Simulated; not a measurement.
# From LDA to G0W0: Ga2Se3 (Imm2), part 2 of 3

Wanted: the gap of Ga2Se3 (Imm2) with a many-body correction, and the time that it takes.

LDA, then G0W0 on it, plane waves, PAW. Known limits of the many-body steps: finite bands, screening cutoff and k mesh; no spin-orbit coupling in G0W0; d shells not analysed.

So far. Step 2 (The LDA band structure): Over mesh and path the gap is 0.412 eV, from k = (0.500, -0.500, 0.500) to k = Γ. The least direct gap found is 0.539 eV, at k = Γ.

### 3. G0W0 on the 6×6×6 mesh

G0W0 replaces the xc potential by a self-energy built once from the orbitals of the start. Levels are corrected in the window of bands that the input names, at points of the mesh.

This step: G0W0 on LDA, plane waves, PAW; PAW set soft_1.

Input file input.yaml:

```yaml
crystal:
  lattice:
    - [-1.92872822, 5.83371546, 2.81172783]
    - [1.92872822, -5.83371546, 2.81172783]
    - [1.92872822, 5.83371546, -2.81172783]
  atoms:
    - { symbol: Ga, position: [0.66911762, 0.00901808, 0.66009953] }
    - { symbol: Ga, position: [0.34891855, 0.00901808, 0.33990047] }
    - { symbol: Se, position: [0.3976343, 0.23642511, 0.16120919] }
    - { symbol: Se, position: [0.07521592, 0.23642511, 0.83879081] }
    - { symbol: Se, position: [0.7591136, 0.25911361, 0.5] }
kpoints:
  mp_grid: { grid: [6, 6, 6] }
hamiltonian:
  xc: lda
  pseudopotentials: { kind: paw, paw: { folder: soft_1 }, xc_functional: pbe }
scf:
  occupations: { method: fixed }
gw:
  n_empty_bands: 1002
  ecut_chi: 230.0
  qp_bands: [v2, c2]
  qp_kpoints: band_edges
  screening: { model: contour_deformation }
```

Launch:

```console
$ dft run input.yaml --threads 3 --pin off --max-ram 92160MiB --backend cuda --events-out ev --progress --plain --runs-dir out --devices 1 --max-vram 13GiB
```

Numbers of over 12 decimals in the logs are rounded to 6 here.

Log:

```text
GPUs: using 1 of 1 available (devices: 1).
[...]
GPU FFT provider: cuFFT
GPU libraries: cuBLAS 13.8.2, cuFFT 12.4.0, cuSOLVER 12.3.4
Crystal: 5 atoms, lattice volume = 126.546 Å³
Basis set: ecut = 420 eV, 2513 PW (Γ)
Bands: 45, of which v1, the nominal top of the filled ones, is band 37 counted from 1 (36 counted from 0)
Symmetry: 4 space group operations
[...]
k-points: 46 of 216 (time reversal used)
[...]
GPU buffer pool allocated for 110592 grid points (all kernels)
[...]
SCF iter   1: F=—  HF=-23567.544922 eV  |F-HF|=—  |Δ(HF+E_count)|=         —  Δρ=5.27e-2  dr2=3.05e0  ethr=3.10e-3  ⟨swp⟩=4.7  Hψ=6587  notcnv=0  defer=273
[...]
SCF iter   9: F=-23566.390464 eV  HF=-23566.390464 eV  |F-HF|=4.48e-8  |Δ(HF+E_count)|=   1.90e-7  Δρ=5.92e-6  dr2=4.62e-8  ethr=1.35e-10  ⟨swp⟩=8.4  Hψ=9325  notcnv=0
SCF 1 converged in 9 iterations: F = -23566.390464 eV  dr2 = 4.62e-8
[...]
NSCF: frozen V_eff on 46 k-points, pencils in batches of 32, up to order 180
the band table was solved once the SCF had ended and its energy, with any forces and stress, was formed, with the checks that follow a solve (8372 applications of the Hamiltonian). They found nothing against the state; the energy, forces and stress were not computed again (output.eigenvalues in the input reference)
[...]
NSCF: frozen V_eff on 46 k-points
G₀W₀ screening: q 1/46
[... further progress lines ...]
[...]
SCF converged after 9 iterations
Free energy (F): -23566.390464 eV
[...]
Internal energy: -23566.390464 eV  (E = F + TS)
E sigma→0 (E₀):  -23566.390464 eV
Fermi energy:    6.558354 eV
[...]
--- Band table (eV; the first three rows and the last of 46) ---
  k-point 0: bands = [... 33 lower, 4.4176, 5.5205, 5.5652, 6.4310, 6.9688, 8.5384, 9.9794, 10.9654, ... 4 higher]
  k-point 1: bands = [... 33 lower, 3.6259, 5.1167, 5.2425, 5.6634, 8.1489, 9.6935, 10.3163, 10.7107, ... 4 higher]
  k-point 2: bands = [... 33 lower, 3.5999, 4.2415, 4.4627, 5.0584, 8.5657, 9.0348, 9.3679, 10.0911, ... 4 higher]
  k-point 45: bands = [... 33 lower, 4.2649, 4.3166, 4.7338, 6.5584, 8.0620, 8.1608, 8.1788, 10.7072, ... 4 higher]
--- G₀W₀: contour deformation, 8 samples at zero and on the imaginary axis and 2 off it, 216 q-points, 1002 empty bands' worth ---
  eigenvalues of the whole cell's RPA ε∞ on this k-mesh (on a slab, of 1 + 4πα/V) = 7.5637, 7.7318, 10.9288; static W/v taken at q = 0 is 0.108336
  gw.qp_kpoints: band_edges: 19 of 46 stored k-points solved, in 1 pass; an edge of the gap read off the rows below is read off those points alone
    valence top: of the k-points left out ik 43 came nearest to being solved in a further pass, in band 37 (counted from 1, as in the quasiparticle table): it holds the edge there only if its correction is more favourable than any solved in that band by at least 0.591 eV; those differ by 0.049 eV
    conduction bottom: of the k-points left out ik 4 came nearest to being solved in a further pass, in band 38 (counted from 1, as in the quasiparticle table): it holds the edge there only if its correction is more favourable than any solved in that band by at least 1.051 eV; those differ by 0.073 eV
  `?` marks the rows in doubt; gw_qp.tsv's column doubts and the gw_qp event give each row's grounds
    ik  band        ε_KS         Σx   Σc(E_QP)       V_xc       Z   E_QP_lin       E_QP  E_QP is
     0    36      5.5652   -18.1548     1.2305   -16.2623  0.7449     4.9328     4.9031  root
     0    37      6.4310   -17.8798     1.6354   -15.5186  0.7342     5.7252     5.7052  root
     0    38      6.9688   -10.7076    -3.5629   -14.6638  0.7722     7.3748     7.3621  root
     0    39      8.5384    -8.4362    -4.2544   -13.0819  0.7676     8.9429     8.9295  root
     3    36      4.3661   -17.0158     1.8901   -14.4343  0.7250     3.6949     3.6747  root
     3    37      4.5716   -16.6764     2.0867   -13.8972  0.7049     3.8972     3.8790  root
     3    38      8.1111    -9.3675    -3.9438   -13.7023  0.7662     8.5151     8.5021  root
     3    39      8.3242    -6.7146    -3.8428   -10.8303  0.7805     8.6013     8.5971  root
     9    36      5.3834   -18.0702     1.3326   -16.0705  0.7440     4.7449     4.7163  root
     9    37      6.3548   -17.7401     1.6968   -15.3138  0.7324     5.6443     5.6252  root
     9    38      7.6669   -11.4825    -3.6003   -15.4256  0.7635     8.0175     8.0097  root
     9    39      8.4916    -8.8707    -4.2500   -13.5211  0.7659     8.9066     8.8920  root
    10    36      5.0534   -17.7895     1.5637   -15.5338  0.7386     4.3853     4.3614  root
    10    37      5.4914   -17.5044     1.7772   -15.0108  0.7273     4.7922     4.7750  root
    10    38      7.8838   -10.0037    -3.8949   -14.3112  0.7671     8.3123     8.2964  root ?
    10    39      8.5109    -8.7452    -4.0899   -13.2250  0.7668     8.9138     8.9008  root
    11    36      4.7932   -17.3718     1.6959   -14.9864  0.7309     4.1257     4.1038  root
    11    37      5.0263   -17.1143     1.9020   -14.5090  0.7192     4.3389     4.3230  root
    11    38      8.1706   -10.4433    -3.9240   -14.7637  0.7626     8.5806     8.5670  root
    11    39      8.6330    -9.3656    -4.1335   -13.8886  0.7610     9.0355     9.0225  root
    14    36      4.9796   -17.5632     1.4679   -15.4319  0.7389     4.3438     4.3162  root
    14    37      6.2623   -17.6263     1.7941   -15.0945  0.7297     5.5423     5.5246  root
    14    38      7.9866   -10.5136    -3.9719   -14.8836  0.7631     8.3986     8.3848  root
    14    39      8.3599   -10.3879    -4.0866   -14.8691  0.7599     8.7680     8.7544  root
    16    36      4.9262   -17.7022     1.5965   -15.4126  0.7371     4.2563     4.2330  root
    16    37      5.2937   -17.4416     1.8194   -14.9068  0.7253     4.5948     4.5783  root
    16    38      7.7685    -9.9642    -3.8435   -14.2139  0.7685     8.1895     8.1747  root ?
    16    39      9.0298   -10.1371    -4.3637   -14.9207  0.7509     9.4678     9.4497  root ?
    19    36      4.7910   -17.6307     1.5694   -15.3860  0.7361     4.1410     4.1158  root
    19    37      6.2459   -17.6456     1.8235   -15.0807  0.7292     5.5216     5.5045  root
    19    38      7.5073    -9.9898    -3.8835   -14.2865  0.7704     7.9366     7.9206  root ?
    19    39      8.4896   -10.5536    -4.1308   -15.0814  0.7569     8.9005     8.8865  root
    22    36      4.9298   -17.6707     1.5586   -15.4328  0.7381     4.2755     4.2505  root
    22    37      6.2252   -17.5629     1.8041   -15.0221  0.7293     5.5059     5.4885  root
    22    38      8.2704    -9.9348    -4.1651   -14.5148  0.7632     8.7018     8.6852  root ?
    22    39      8.3340   -11.4182    -3.9805   -15.7805  0.7543     8.7276     8.7157  root
    25    36      4.7126   -17.4777     1.5806   -15.2284  0.7349     4.0696     4.0439  root
    25    37      6.2430   -17.6352     1.8250   -15.0688  0.7292     5.5188     5.5017  root
    25    38      7.6314   -10.2212    -3.8972   -14.5277  0.7684     8.0560     8.0406  root ?
    25    39      8.2752   -10.3269    -4.0499   -14.7746  0.7605     8.6868     8.6730  root
    27    36      5.0409   -17.6004     1.4365   -15.4991  0.7393     4.4036     4.3760  root
    27    37      6.3355   -17.7551     1.7772   -15.2378  0.7309     5.6131     5.5954  root
    27    38      7.5800   -10.3354    -3.8551   -14.5939  0.7678     7.9978     7.9834  root
    27    39      8.1091    -9.8651    -4.0414   -14.3108  0.7652     8.5283     8.5134  root ?
    30    36      5.3047   -17.9388     1.3584   -15.9102  0.7422     4.6624     4.6345  root
    30    37      6.4218   -17.8411     1.7022   -15.4048  0.7328     5.7065     5.6876  root
    30    38      7.7395   -10.7508    -3.8343   -14.9756  0.7646     8.1427     8.1299  root
[...]
33    39      8.4273    -9.9329    -4.0676   -14.4062  0.7622     8.8482     8.8330  root ?
[...]
39    38      7.3792   -10.1305    -3.8402   -14.3869  0.7701     7.8118     7.7954  root ?
    39    39      7.8775    -9.6026    -3.9781   -13.9901  0.7686     8.3024     8.2869  root ?
    40    36      4.8998   -17.4518     1.5014   -15.2784  0.7367     4.2537     4.2278  root
    40    37      6.4931   -17.9633     1.7091   -15.5149  0.7333     5.7724     5.7538  root
    40    38      7.7689   -10.5062    -3.9352   -14.8511  0.7647     8.1941     8.1786  root ?
    40    39      8.0568    -9.6234    -4.0697   -14.1031  0.7666     8.4826     8.4669  root ?
    42    36      4.8902   -17.3814     1.4636   -15.2546  0.7372     4.2542     4.2269  root
    42    37      6.5242   -17.9962     1.6729   -15.5876  0.7341     5.8077     5.7886  root
    42    38      7.8782   -10.5636    -3.9261   -14.8831  0.7637     8.2846     8.2714  root
    42    39      8.3024    -8.8867    -4.1530   -13.4252  0.7672     8.7003     8.6879  root
    44    36      4.5303   -17.1691     1.8007   -14.6703  0.7289     3.8529     3.8321  root
    44    37      5.0184   -16.9361     2.1079   -14.1160  0.7092     4.3150     4.3062  root
    44    38      7.9735    -9.0638    -3.9175   -13.3716  0.7693     8.3767     8.3639  root
    44    39      8.4031    -9.0697    -4.0691   -13.5411  0.7673     8.8201     8.8054  root
    45    36      4.7338   -18.2173     1.3658   -16.1924  0.7467     4.1047     4.0747  root
    45    37      6.5584   -18.0470     1.6863   -15.6212  0.7341     5.8378     5.8189  root
    45    38      8.0620    -9.5756    -4.0446   -14.0258  0.7667     8.4827     8.4677  root ?
    45    39      8.1608   -10.9609    -4.1421   -15.5319  0.7571     8.6089     8.5897  root ?
```

The job ended after 16 min (1 × NVIDIA H100 80GB HBM3 (shared by 6 runs) with 3 threads of AMD EPYC 7R13 (Zen 3), shared host; peak memory 12 GiB).

This step gave:

* bands summed: 1039
* RPA ε∞ on this mesh (eigenvalues): 7.564, 7.732, 10.93
* plane waves in the screening matrix: 1005
* q-points in the mesh: 216
* G0W0 gap over the corrected points: 1.543 eV
* k of the valence top: -0.5, -0.5, -0.5
* k of the conduction bottom: 0, 0, 0
* starting gap on the mesh: 0.4105 eV
* Z at the valence top: 0.7341
* Z at the conduction bottom: 0.7722
* least direct G0W0 gap over the corrected points: 1.657 eV

Over 19 of 46 irreducible mesh points the G0W0 gap is 1.543 eV, from k = (-0.500, -0.500, -0.500) to k = Γ. The LDA gap of this run on the mesh is 0.410 eV. The two states that bound the G0W0 gap lie that far apart at the start, so the correction of the gap is 1.543 − 0.410 = +1.133 eV. The start of this run differs from the step before in mesh (8×8×8 and 6×6×6). The program marks 14 of the 76 corrected levels as in doubt (Σc rises), neither edge state among them.

Labels follow the order of the start: v1 is the top filled band, c1 the lowest empty one; levels that stay degenerate share a row, the window can cut a multiplet, doubted levels are not marked in this list, bands outside the window were not corrected, and the list may be a part of the corrected levels. Levels before and after the correction, in eV, zero at the valence-band top of each column:

|  | conduction bottom | valence top |
| --- | --- | --- |
| Kohn-Sham | 0.41 | 0.00 |
| G0W0 | 1.54 | 0.00 |

|  | level | occupation | energy (eV) |
| --- | --- | --- | --- |
| Kohn-Sham | Γ v2 | 2 | -0.993 |
| Kohn-Sham | Γ v1 | 2 | -0.127 |
| Kohn-Sham | Γ c1 | 0 | 0.410 |
| Kohn-Sham | Γ c2 | 0 | 1.980 |
| Kohn-Sham | (-0.5 -0.5 -0.5) v2 | 2 | -1.825 |
| Kohn-Sham | (-0.5 -0.5 -0.5) v1 | 2 | 0.000 |
| Kohn-Sham | (-0.5 -0.5 -0.5) c1 | 0 | 1.504 |
| Kohn-Sham | (-0.5 -0.5 -0.5) c2 | 0 | 1.602 |
| G0W0 | Γ v2 | 2 | -0.916 |
| G0W0 | Γ v1 | 2 | -0.114 |
| G0W0 | Γ c1 | 0 | 1.543 |
| G0W0 | Γ c2 | 0 | 3.111 |
| G0W0 | (-0.5 -0.5 -0.5) v2 | 2 | -1.744 |
| G0W0 | (-0.5 -0.5 -0.5) v1 | 2 | 0.000 |
| G0W0 | (-0.5 -0.5 -0.5) c1 | 0 | 2.649 |
| G0W0 | (-0.5 -0.5 -0.5) c2 | 0 | 2.771 |

The parts of the quasiparticle energy for the two states that bound the G0W0 gap, in eV on the run's own scale (QP = start + Σx + Σc − Vxc, with Σc at the quasiparticle energy):

| edge | k | band | start | Σx | Σc | Vxc | Z | QP |
| --- | --- | --- | --- | --- | --- | --- | --- | --- |
| valence top | (-0.500, -0.500, -0.500) | 37 | 6.558 | −18.047 | 1.686 | −15.621 | 0.734 | 5.819 |
| conduction bottom | Γ | 38 | 6.969 | −10.708 | −3.563 | −14.664 | 0.772 | 7.362 |

(Part 2 of 3 ends here.)

[Paths, hosts, dates, memory and timing lines, banners, echoed tables and standing remarks are left out of the program output.]

[Logs are printed without paths, hosts, clocks, repeated set-up lines and the standing remarks that a program may print on its own settings, such as how far it seeks lower states.]

[Runs of the session that timed out or met a known fault of the program may be left out.]

[Cells called generated may have been cut or substituted from an entry of the Crystallography Open Database or the Materials Project.]

[Hosts, paths, dates, database ids (printed as entryN), source tags and the programs' standing remarks are cut or masked in the printed files.]

[Where an RPA ε∞ is given, it is that of the G0W0 mesh and is not shown converged in it. Names of k-points follow the symmetry that the program found, which can be lower than the space group named. Band edges on a path are those of the sampled points; other points can move an edge, and change direct to indirect where valleys lie close.]

[Hybrid gaps are those of their k-mesh and are not shown converged in it.]
